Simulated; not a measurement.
Consider CrPbO4 (Crocoite).

```
Cr Pb O
1.0
     6.79000    0.00000    0.00000
     0.00000    7.43000    0.00000
    -5.25866    0.00000    6.95337
Cr Pb O
4 4 16
Direct
  0.68275 0.16483 0.79874
  0.31725 0.66483 0.70126
  0.31725 0.83517 0.20126
  0.68275 0.33517 0.29874
  0.18714 0.13411 0.78424
  0.81286 0.63411 0.71576
  0.81286 0.86589 0.21576
  0.18714 0.36589 0.28424
  0.64943 0.09455 0.96235
  0.35057 0.59455 0.53765
  0.35057 0.90545 0.03765
  0.64943 0.40545 0.46235
  0.85494 0.34671 0.87543
  0.14506 0.84671 0.62457
  0.14506 0.65329 0.12457
  0.85494 0.15329 0.37543
  0.18282 0.51292 0.74548
  0.81718 0.01292 0.75452
  0.81718 0.48708 0.25452
  0.18282 0.98708 0.24548
  0.40381 0.21054 0.61067
  0.59619 0.71054 0.88933
  0.59619 0.78946 0.38933
  0.40381 0.28946 0.11067
```

Geometry: measured cell, ions relaxed with LDA. The runs that relaxed it are not among those shown. Spin-orbit coupling is left out unless a run names it. PAW set soft_2, made with PBE.

Gaps computed with an electronic-structure code without a self-energy: LDA 1.75 eV, LDA+SOC 1.68 eV, HSE06 2.76 eV and PBE0 3.46 eV. The mean ε∞ by LDA perturbation theory is 5.32.

Q: What gap should G0W0 on LDA give (2×2×2 mesh, 918 empty bands, screening to 110 eV, default PAW files)?

About 3.43 eV: on its mesh the run moves the gap from 1.79 eV by +1.68 eV, and the mesh misses the edges by 0.04 eV. Among the scalar-relativistic levels given, PBE0 is nearest (+0.03 eV). One-shot corrections scale roughly with one over ε∞, here 0.19. Spin-orbit coupling is not in that value; its −0.07 eV at the LDA level would bring it to about 3.35 eV. Bands and cutoff are finite, so the gap is not at the basis limit. The miss can reach some tenths of an eV and take either sign; the mesh is an error of its own. The 2×2×2 mesh is coarse for this cell (its supercell is 14 Å along the shortest edge). The RPA ε∞ on it, from the LDA start, is 4.63, 4.96 and 6.66; such meshes misread the long-range screening, most where the gap is narrow. The runs have no spin polarisation. For a closed low-spin shell that is the natural state; where a d or f shell is open it is a constraint, and the gap is then not the crystal's own. With d states at the gap, one-shot GW leans hard on its start. The many-body steps are scalar-relativistic: spin-orbit coupling is not in them.

Wall times in the study that this comes from, which may hold more runs than are used here (CrPbO4, 24 atoms, cutoff 420 eV), all on 1 × NVIDIA GB200 (shared by up to 2 runs) with 24 threads of Arm Neoverse V2, shared host:

| run | level | k-mesh | empty bands | screening cutoff | frequencies | wall time |
| --- | --- | --- | --- | --- | --- | --- |
| SCF and bands | LDA | 4×4×4 | – | – | – | 4 s |
| G0W0 | LDA | 2×2×2 | 918 | 110 eV | contour deformation | 16 s |
| SCF and bands | HSE06 | 4×2×2 | – | – | – | 25 s |
| SCF and bands | LDA, spin-orbit | 4×4×4 | – | – | – | 4.8 s |
| dielectric response | LDA | 4×4×4 | – | – | – | 27 s |
| SCF and bands | PBE0 | 4×2×2 | – | – | – | 25 s |

[Paths, hosts, dates, memory and timing lines, banners, echoed tables and standing remarks are left out of the program output.]

[Logs are printed without paths, hosts, clocks, repeated set-up lines and the standing remarks that a program may print on its own settings, such as how far it seeks lower states.]

[Runs of the session that timed out or met a known fault of the program may be left out.]

[Cells called generated may have been cut or substituted from an entry of the Crystallography Open Database or the Materials Project.]

[Hosts, paths, dates, database ids (printed as entryN), source tags and the programs' standing remarks are cut or masked in the printed files.]
